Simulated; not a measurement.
# Grüneisen parameters and expansion of NbC (Niobocarbide, Fm-3m), part 3 of 4

Wanted: mode Grüneisen parameters of NbC (Niobocarbide) and a free-energy fit over volumes.

DFT PBEsol, scalar-relativistic, plane waves, PAW; PAW set soft_1.

So far, highest frequency (cm⁻¹): step 5 (phonons, V/V0 1) 656.

## 6. A cell at another volume, V/V0 1.015

Symmetry fixes every atom, so a single point at the scaled cell gives the energy and pressure of this member.

The input, input.yaml:

```yaml
crystal:
  lattice:
    - [0.0, 2.2359513117, 2.2359513117]
    - [2.2359513117, 0.0, 2.2359513117]
    - [2.2359513117, 2.2359513117, 0.0]
  atoms:
    - { symbol: Nb, position: [0.0, 0.0, 0.0] }
    - { symbol: C, position: [0.5, 0.5, 0.5] }
kpoints:
  mp_grid: { grid: [16, 16, 16] }
hamiltonian:
  xc: pbesol
  pseudopotentials: { kind: paw, paw: { folder: soft_1 }, xc_functional: pbe }
scf:
  occupations: { method: methfessel_paxton, width: 0.2 }
  lower_state_search: "off"
output:
  forces: true
  stress: true
  eigenvalues: true
```

Launch:

```sh
$ dft run input.yaml --threads 8 --pin off --max-ram 16384MiB --backend cpu --events-out ev --progress --plain --runs-dir out
```

Numbers of over 12 decimals in the logs are rounded to 6 here.

What it wrote:

```text
[...]
Crystal: 2 atoms, lattice volume = 22.357 Å³
Basis set: ecut = 420 eV, 411 PW (Γ), exchange–correlation on 48×48×48 points (8 copies of the dense FFT grid, shifted against one another)
Bands: 13, of which v1, the nominal top of the filled ones, is band 9 counted from 1 (8 counted from 0)
Symmetry: 48 space group operations
[...]
k-points: 145 of 4096
[...]
SCF iter   1: F=—  HF=-4745.553679 eV  |F-HF|=—  |Δ(HF+E_count)|=         —  Δρ=1.59e-1  dr2=8.34e0  ethr=3.10e-3  ⟨swp⟩=5.0  Hψ=9012  notcnv=0
[...]
SCF iter   7: F=-4743.411839 eV  HF=-4743.411839 eV  |F-HF|=1.15e-8  |Δ(HF+E_count)|=   1.78e-8  S|Δr|=    0.00e0  Δρ=6.60e-6  dr2=1.34e-8  ethr=5.88e-10  ⟨swp⟩=8.0  Hψ=11131  notcnv=0
SCF 1 converged in 7 iterations: F = -4743.411839 eV  dr2 = 1.34e-8
[...]
SCF converged after 7 iterations
[...]
Free energy (F): -4743.411839 eV
[...]
Internal energy: -4743.411711 eV  (E = F + TS)
E sigma→0 (E₀):  -4743.411807 eV
Entropy (-TS):   -0.000128 eV (-0.064 meV/atom)
Fermi energy:    18.643583 eV
[...]
--- Stress (GPa, compression-positive) ---
       -4.614927       0.000000       0.000000
        0.000000      -4.614927      -0.000000
        0.000000       0.000000      -4.614927
  P = ⅓ Tr σ = -4.6149 GPa (-46.149 kbar)
--- Band table (eV; the first three rows and the last of 145) ---
  k-point 0: bands = [... 5 lower, 17.3295, 17.3295, 17.3295, 18.4609, 18.4609, 18.4609, 19.0069, 19.0069, ... 4 higher]
  k-point 1: bands = [... 5 lower, 16.8739, 17.1698, 17.1698, 17.8608, 17.8608, 18.7196, 19.9629, 19.9629, ... 4 higher]
  k-point 2: bands = [... 5 lower, 15.9918, 16.3913, 16.3913, 17.9269, 17.9269, 19.0885, 21.2540, 21.2540, ... 4 higher]
  k-point 144: bands = [... 5 lower, 14.0241, 14.2673, 14.2673, 20.1982, 20.1982, 21.9099, 23.8470, 24.0817, ... 4 higher]
```

Wall time 1.6 s (8 threads of Arm Neoverse N1, shared host); peak memory 0.34 GiB.

This step gave:

* pressure: -4.615 GPa
* volume per atom: 11.18 Å³/atom

The run ends at a pressure of -4.61 GPa.

## 7. Phonons, V/V0 1.015

The same q-mesh and k-mesh are kept at every volume, so that much of their error can cancel in the differences.

Changes to input.yaml since step 6:

```diff
@@ -17,4 +17,11 @@
 output:
-  forces: true
-  stress: true
   eigenvalues: true
+phonons:
+  method: dfpt
+  qmesh: [4, 4, 4]
+  temperatures: { t_max: 1000, t_step: 50 }
+  qpath:
+    path:
+      - [[0.0, 0.0, 0.0], [0.5, 0.0, 0.5], [0.625, 0.25, 0.625]]
+      - [[0.375, 0.375, 0.75], [0.0, 0.0, 0.0], [0.5, 0.5, 0.5], [0.5, 0.25, 0.75], [0.5, 0.0, 0.5]]
+    npoints: 10
```

What it wrote:

```text
[...]
Crystal: 2 atoms, lattice volume = 22.357 Å³
Basis set: ecut = 420 eV, 411 PW (Γ), exchange–correlation on 48×48×48 points (8 copies of the dense FFT grid, shifted against one another)
Bands: 13, of which v1, the nominal top of the filled ones, is band 9 counted from 1 (8 counted from 0)
Symmetry: 48 space group operations
k-points: 145 of 4096
[...]
k-point 144: bands = [... 5 lower, 14.0241, 14.2673, 14.2673, 20.1982, 20.1982, 21.9098, 23.8469, 24.0817, ... 4 higher]
[...]
ASR residual: 9.049e-6 → 0.000e0 eV/Å²; symmetrization residual: 1.607e-6 eV/Å²
  ASR residual per site (eV/Å²): 1.95e-6 9.05e-6
  Γ frequencies (cm⁻¹): 0.00 0.00 0.00 529.21 529.21 529.21
--- Phonons (arbitrary-q DFPT): 8 irreducible q on the 4×4×4 mesh ---
[...]
interpolated dispersion: 62 rows × 6 modes
[...]
[key lines of the parts left out:]
SCF converged after 9 iterations
Free energy (F): -4743.411839 eV
Fermi energy:    18.643554 eV
```

Elapsed: 3.8 min, on 8 threads; peak memory 3.3 GiB.

No mode is imaginary beyond numerical noise at the solved wavevectors. The highest zone-centre mode (no LO–TO term) moved by -2.9 % for a volume change of +1.5 %.

## 8. A cell at another volume, V/V0 0.985

Symmetry fixes every atom, so a single point at the scaled cell gives the energy and pressure of this member.

The cell differs from the one that the last finished run ended in (a 3.162 → 3.131 Å, b 3.162 → 3.131 Å, c 3.162 → 3.131 Å).

input.yaml, the sections that differ from step 7:

```yaml
crystal:
  lattice:
    - [0.0, 2.2137015639, 2.2137015639]
    - [2.2137015639, 0.0, 2.2137015639]
    - [2.2137015639, 2.2137015639, 0.0]
  atoms:
    - { symbol: Nb, position: [0.0, 0.0, 0.0] }
    - { symbol: C, position: [0.5, 0.5, 0.5] }
output:
  forces: true
  stress: true
  eigenvalues: true
# kpoints, hamiltonian, scf: as in step 7
# phonons: removed
```

What it wrote:

```text
[...]
Crystal: 2 atoms, lattice volume = 21.696 Å³
Basis set: ecut = 420 eV, 411 PW (Γ), exchange–correlation on 48×48×48 points (8 copies of the dense FFT grid, shifted against one another)
Bands: 13, of which v1, the nominal top of the filled ones, is band 9 counted from 1 (8 counted from 0)
Symmetry: 48 space group operations
[...]
k-points: 145 of 4096
[...]
k-point 0: bands = [... 5 lower, 17.9112, 17.9112, 17.9112, 19.0716, 19.0716, 19.0716, 19.6685, 19.6685, ... 4 higher]
  k-point 1: bands = [... 5 lower, 17.4437, 17.7489, 17.7489, 18.4639, 18.4639, 19.3429, 20.6431, 20.6431, ... 4 higher]
  k-point 2: bands = [... 5 lower, 16.5444, 16.9503, 16.9503, 18.5325, 18.5325, 19.7295, 21.9755, 21.9755, ... 4 higher]
  k-point 144: bands = [... 5 lower, 14.5357, 14.8286, 14.8286, 20.8916, 20.8916, 22.7093, 24.7171, 25.0182, ... 4 higher]
[key lines of the parts left out:]
SCF converged after 7 iterations
Free energy (F): -4743.411543 eV
Fermi energy:    19.278663 eV
P = ⅓ Tr σ = 5.0039 GPa (50.039 kbar)
```

Elapsed: 1.1 s, on 8 threads; peak memory 0.33 GiB; 6.1 s of CPU time.

The run ends at a pressure of 5.00 GPa.

## 9. Phonons, V/V0 0.985

The same q-mesh and k-mesh are kept at every volume, so that much of their error can cancel in the differences.

Changes to input.yaml since step 8:

```diff
@@ -17,4 +17,11 @@
 output:
-  forces: true
-  stress: true
   eigenvalues: true
+phonons:
+  method: dfpt
+  qmesh: [4, 4, 4]
+  temperatures: { t_max: 1000, t_step: 50 }
+  qpath:
+    path:
+      - [[0.0, 0.0, 0.0], [0.5, 0.0, 0.5], [0.625, 0.25, 0.625]]
+      - [[0.375, 0.375, 0.75], [0.0, 0.0, 0.0], [0.5, 0.5, 0.5], [0.5, 0.25, 0.75], [0.5, 0.0, 0.5]]
+    npoints: 10
```

What it wrote:

```text
[...]
Crystal: 2 atoms, lattice volume = 21.696 Å³
Basis set: ecut = 420 eV, 411 PW (Γ), exchange–correlation on 48×48×48 points (8 copies of the dense FFT grid, shifted against one another)
Bands: 13, of which v1, the nominal top of the filled ones, is band 9 counted from 1 (8 counted from 0)
Symmetry: 48 space group operations
k-points: 145 of 4096
[...]
k-point 144: bands = [... 5 lower, 14.5357, 14.8286, 14.8286, 20.8916, 20.8916, 22.7093, 24.7170, 25.0181, ... 4 higher]
[...]
ASR residual: 5.579e-6 → 0.000e0 eV/Å²; symmetrization residual: 1.558e-6 eV/Å²
  ASR residual per site (eV/Å²): 5.58e-6 5.24e-6
  Γ frequencies (cm⁻¹): 0.00 0.00 0.00 561.26 561.26 561.26
--- Phonons (arbitrary-q DFPT): 8 irreducible q on the 4×4×4 mesh ---
[...]
interpolated dispersion: 62 rows × 6 modes
[...]
[key lines of the parts left out:]
SCF converged after 9 iterations
Free energy (F): -4743.411543 eV
Fermi energy:    19.278644 eV
```

Wall time 3.7 min (8 threads); peak memory 3.2 GiB; 27 min of CPU time.

No mode is imaginary beyond numerical noise at the solved wavevectors. The highest zone-centre mode (no LO–TO term) moved by +3.0 % for a volume change of -1.5 %.

## 10. Single point at a scaled cell, V/V0 1.03

Symmetry fixes every atom, so a single point at the scaled cell gives the energy and pressure of this member.

The cell differs from the one that the last finished run ended in (a 3.131 → 3.178 Å, b 3.131 → 3.178 Å, c 3.131 → 3.178 Å).

input.yaml, the sections that differ from step 9:

```yaml
crystal:
  lattice:
    - [0.0, 2.2469120325, 2.2469120325]
    - [2.2469120325, 0.0, 2.2469120325]
    - [2.2469120325, 2.2469120325, 0.0]
  atoms:
    - { symbol: Nb, position: [0.0, 0.0, 0.0] }
    - { symbol: C, position: [0.5, 0.5, 0.5] }
output:
  forces: true
  stress: true
  eigenvalues: true
# kpoints, hamiltonian, scf: as in step 9
# phonons: removed
```

What it wrote:

```text
[...]
Crystal: 2 atoms, lattice volume = 22.688 Å³
Basis set: ecut = 420 eV, 459 PW (Γ), exchange–correlation on 48×48×48 points (8 copies of the dense FFT grid, shifted against one another)
Bands: 13, of which v1, the nominal top of the filled ones, is band 9 counted from 1 (8 counted from 0)
Symmetry: 48 space group operations
[...]
k-points: 145 of 4096
[...]
k-point 0: bands = [... 5 lower, 17.0494, 17.0494, 17.0494, 18.1666, 18.1666, 18.1666, 18.6889, 18.6889, ... 4 higher]
  k-point 1: bands = [... 5 lower, 16.5998, 16.8912, 16.8912, 17.5706, 17.5706, 18.4199, 19.6361, 19.6361, ... 4 higher]
  k-point 2: bands = [... 5 lower, 15.7262, 16.1225, 16.1225, 17.6353, 17.6353, 18.7799, 20.9072, 20.9072, ... 4 higher]
  k-point 144: bands = [... 5 lower, 13.7787, 13.9995, 13.9995, 19.8651, 19.8651, 21.5265, 23.4301, 23.6334, ... 4 higher]
[key lines of the parts left out:]
SCF converged after 7 iterations
Free energy (F): -4743.397848 eV
Fermi energy:    18.338349 eV
P = ⅓ Tr σ = -8.8899 GPa (-88.899 kbar)
```

Wall time 1.1 s (8 threads); peak memory 0.34 GiB; 6.2 s of CPU time.

The run ends at a pressure of -8.89 GPa.

## 11. Phonons, V/V0 1.03

Phonons at this volume give one point of F(V, T); meshes stay fixed along the series.

Changes to input.yaml since step 10:

```diff
@@ -17,4 +17,11 @@
 output:
-  forces: true
-  stress: true
   eigenvalues: true
+phonons:
+  method: dfpt
+  qmesh: [4, 4, 4]
+  temperatures: { t_max: 1000, t_step: 50 }
+  qpath:
+    path:
+      - [[0.0, 0.0, 0.0], [0.5, 0.0, 0.5], [0.625, 0.25, 0.625]]
+      - [[0.375, 0.375, 0.75], [0.0, 0.0, 0.0], [0.5, 0.5, 0.5], [0.5, 0.25, 0.75], [0.5, 0.0, 0.5]]
+    npoints: 10
```

What it wrote:

```text
[...]
Crystal: 2 atoms, lattice volume = 22.688 Å³
Basis set: ecut = 420 eV, 459 PW (Γ), exchange–correlation on 48×48×48 points (8 copies of the dense FFT grid, shifted against one another)
Bands: 13, of which v1, the nominal top of the filled ones, is band 9 counted from 1 (8 counted from 0)
Symmetry: 48 space group operations
k-points: 145 of 4096
[...]
k-point 144: bands = [... 5 lower, 13.7787, 13.9995, 13.9995, 19.8651, 19.8651, 21.5264, 23.4300, 23.6333, ... 4 higher]
[...]
ASR residual: 9.054e-6 → 0.000e0 eV/Å²; symmetrization residual: 1.563e-6 eV/Å²
  ASR residual per site (eV/Å²): 9.05e-6 1.14e-6
  Γ frequencies (cm⁻¹): 0.00 0.00 0.00 513.51 513.51 513.51
--- Phonons (arbitrary-q DFPT): 8 irreducible q on the 4×4×4 mesh ---
[...]
interpolated dispersion: 62 rows × 6 modes
[...]
[key lines of the parts left out:]
SCF converged after 9 iterations
Free energy (F): -4743.397848 eV
Fermi energy:    18.338314 eV
```

Wall time 3.8 min (8 threads); peak memory 3.3 GiB; 28 min of CPU time.

No LO-TO term. Phonon branches along the path, in cm⁻¹:

```
    point  branch 1  branch 2  branch 3  branch 4  branch 5  branch 6
        Γ         0         0         0       514       514       514
  halfway       153       153       189       516       516       604
        X       200       200       228       532       532       570
  halfway       196       212       227       537       544       560
        U       177       216       222       537       550       570
jump to K       177       216       222       537       550       570
  halfway       131       170       187       520       560       605
        Γ         0         0         0       514       514       514
  halfway       135       135       212       543       543       594
        L        95        95       135       569       569       630
  halfway       145       172       202       552       556       598
        W       175       217       217       527       527       580
  halfway       195       214       225       531       551       557
        X       200       200       228       532       532       570
```

The phonon branches as a text plot (rows in cm⁻¹):

```
    617 |       *            ****            *********
    591 |    *** ***       **    *          *         ******
    565 |   *       ************* **      **  *********     *****
    539 |  *      *********      ****    *****         **********
    512 |*********         ***************
    486 |
    460 |
    433 |
    407 |
    381 |
    355 |
    328 |
    302 |
    276 |
    250 |
    223 |         **********                **         **********
    197 |      **********  *******         *  *      ****   *****
    171 |   *** *        ******** **      *    *    * * ****
    144 |      *            *    *  *       **  ********
    118 |  * **              *******     * *  **   **
     92 |   *                       *     *     ***
     66 | **                         *  **
     39 | *                          *  *
     13 |*                            **
         Γ           X  U|K            Γ         L        W     X
```

No mode is imaginary beyond numerical noise at the solved wavevectors. The highest zone-centre mode (no LO–TO term) moved by -5.8 % for a volume change of +3.0 %.

## 12. A cell at another volume, V/V0 0.97

Symmetry fixes every atom, so a single point at the scaled cell gives the energy and pressure of this member.

The cell differs from the one that the last finished run ended in (a 3.178 → 3.115 Å, b 3.178 → 3.115 Å, c 3.178 → 3.115 Å).

input.yaml, the sections that differ from step 11:

```yaml
crystal:
  lattice:
    - [0.0, 2.2024069717, 2.2024069717]
    - [2.2024069717, 0.0, 2.2024069717]
    - [2.2024069717, 2.2024069717, 0.0]
  atoms:
    - { symbol: Nb, position: [0.0, 0.0, 0.0] }
    - { symbol: C, position: [0.5, 0.5, 0.5] }
output:
  forces: true
  stress: true
  eigenvalues: true
# kpoints, hamiltonian, scf: as in step 11
# phonons: removed
```

What it wrote:

```text
[...]
Crystal: 2 atoms, lattice volume = 21.366 Å³
Basis set: ecut = 420 eV, 411 PW (Γ), exchange–correlation on 48×48×48 points (8 copies of the dense FFT grid, shifted against one another)
Bands: 13, of which v1, the nominal top of the filled ones, is band 9 counted from 1 (8 counted from 0)
Symmetry: 48 space group operations
[...]
k-points: 145 of 4096
[...]
k-point 0: bands = [... 5 lower, 18.2136, 18.2136, 18.2136, 19.3896, 19.3896, 19.3896, 20.0129, 20.0129, ... 4 higher]
  k-point 1: bands = [... 5 lower, 17.7402, 18.0500, 18.0500, 18.7776, 18.7776, 19.6672, 20.9973, 20.9973, ... 4 higher]
  k-point 2: bands = [... 5 lower, 16.8320, 17.2412, 17.2412, 18.8474, 18.8474, 20.0628, 22.3513, 22.3513, ... 4 higher]
  k-point 144: bands = [... 5 lower, 14.8021, 15.1227, 15.1227, 21.2525, 21.2525, 23.1263, 25.1712, 25.5074, ... 4 higher]
[key lines of the parts left out:]
SCF converged after 7 iterations
Free energy (F): -4743.395736 eV
Fermi energy:    19.609221 eV
P = ⅓ Tr σ = 10.4064 GPa (104.064 kbar)
```

Elapsed: 1.1 s, on 8 threads; peak memory 0.34 GiB.

The run ends at a pressure of 10.41 GPa.

## 13. Lattice dynamics at this volume, V/V0 0.97

Phonons at this volume give one point of F(V, T); meshes stay fixed along the series.

Changes to input.yaml since step 12:

```diff
@@ -17,4 +17,11 @@
 output:
-  forces: true
-  stress: true
   eigenvalues: true
+phonons:
+  method: dfpt
+  qmesh: [4, 4, 4]
+  temperatures: { t_max: 1000, t_step: 50 }
+  qpath:
+    path:
+      - [[0.0, 0.0, 0.0], [0.5, 0.0, 0.5], [0.625, 0.25, 0.625]]
+      - [[0.375, 0.375, 0.75], [0.0, 0.0, 0.0], [0.5, 0.5, 0.5], [0.5, 0.25, 0.75], [0.5, 0.0, 0.5]]
+    npoints: 10
```

What it wrote:

```text
[...]
Crystal: 2 atoms, lattice volume = 21.366 Å³
Basis set: ecut = 420 eV, 411 PW (Γ), exchange–correlation on 48×48×48 points (8 copies of the dense FFT grid, shifted against one another)
Bands: 13, of which v1, the nominal top of the filled ones, is band 9 counted from 1 (8 counted from 0)
Symmetry: 48 space group operations
k-points: 145 of 4096
[...]
k-point 144: bands = [... 5 lower, 14.8021, 15.1227, 15.1227, 21.2525, 21.2525, 23.1262, 25.1712, 25.5073, ... 4 higher]
[...]
ASR residual: 2.378e-5 → 0.000e0 eV/Å²; symmetrization residual: 1.527e-6 eV/Å²
  ASR residual per site (eV/Å²): 2.38e-5 1.49e-5
  Γ frequencies (cm⁻¹): 0.00 0.00 0.00 577.63 577.63 577.63
--- Phonons (arbitrary-q DFPT): 8 irreducible q on the 4×4×4 mesh ---
[...]
interpolated dispersion: 62 rows × 6 modes
[...]
[key lines of the parts left out:]
SCF converged after 9 iterations
Free energy (F): -4743.395736 eV
Fermi energy:    19.609202 eV
```

The job ended after 3.7 min (8 threads; peak memory 3.2 GiB; 27 min of CPU time).

No mode is imaginary beyond numerical noise at the solved wavevectors. The highest zone-centre mode (no LO–TO term) moved by +6.0 % for a volume change of -3.0 %.

## 14. A cell at another volume, V/V0 1.05

Symmetry fixes every atom, so a single point at the scaled cell gives the energy and pressure of this member.

The cell differs from the one that the last finished run ended in (a 3.115 → 3.198 Å, b 3.115 → 3.198 Å, c 3.115 → 3.198 Å).

input.yaml, the sections that differ from step 13:

```yaml
crystal:
  lattice:
    - [0.0, 2.2613620247, 2.2613620247]
    - [2.2613620247, 0.0, 2.2613620247]
    - [2.2613620247, 2.2613620247, 0.0]
  atoms:
    - { symbol: Nb, position: [0.0, 0.0, 0.0] }
    - { symbol: C, position: [0.5, 0.5, 0.5] }
output:
  forces: true
  stress: true
  eigenvalues: true
# kpoints, hamiltonian, scf: as in step 13
# phonons: removed
```

What it wrote:

```text
[...]
Crystal: 2 atoms, lattice volume = 23.128 Å³
Basis set: ecut = 420 eV, 459 PW (Γ), exchange–correlation on 48×48×48 points (8 copies of the dense FFT grid, shifted against one another)
Bands: 13, of which v1, the nominal top of the filled ones, is band 9 counted from 1 (8 counted from 0)
Symmetry: 48 space group operations
[...]
k-points: 145 of 4096
[...]
k-point 0: bands = [... 5 lower, 16.6867, 16.6867, 16.6867, 17.7869, 17.7869, 17.7869, 18.2775, 18.2775, ... 4 higher]
  k-point 1: bands = [... 5 lower, 16.2450, 16.5306, 16.5306, 17.1950, 17.1950, 18.0318, 19.2134, 19.2134, ... 4 higher]
  k-point 2: bands = [... 5 lower, 15.3827, 15.7747, 15.7747, 17.2578, 17.2578, 18.3802, 20.4588, 20.4588, ... 4 higher]
  k-point 144: bands = [... 5 lower, 13.4615, 13.6547, 13.6547, 19.4343, 19.4343, 21.0312, 22.8918, 23.0549, ... 4 higher]
[key lines of the parts left out:]
SCF converged after 7 iterations
Free energy (F): -4743.366130 eV
Fermi energy:    17.943393 eV
P = ⅓ Tr σ = -14.0944 GPa (-140.944 kbar)
```

It took 1.1 s on 8 threads; peak memory 0.34 GiB; 6.3 s of CPU time.

The run ends at a pressure of -14.09 GPa.

(Part 3 of 4 ends here.)

[Logs are printed without paths, hosts, clocks, repeated set-up lines and the standing remarks that a program may print on its own settings, such as how far it seeks lower states.]

[Hosts, paths, dates, database ids (printed as entryN), source tags and the programs' standing remarks are cut or masked in the printed files.]

[A step with changed settings may run another functional than the one named; its input shows which.]

[Of the runs on displaced cells, only some may be shown.]
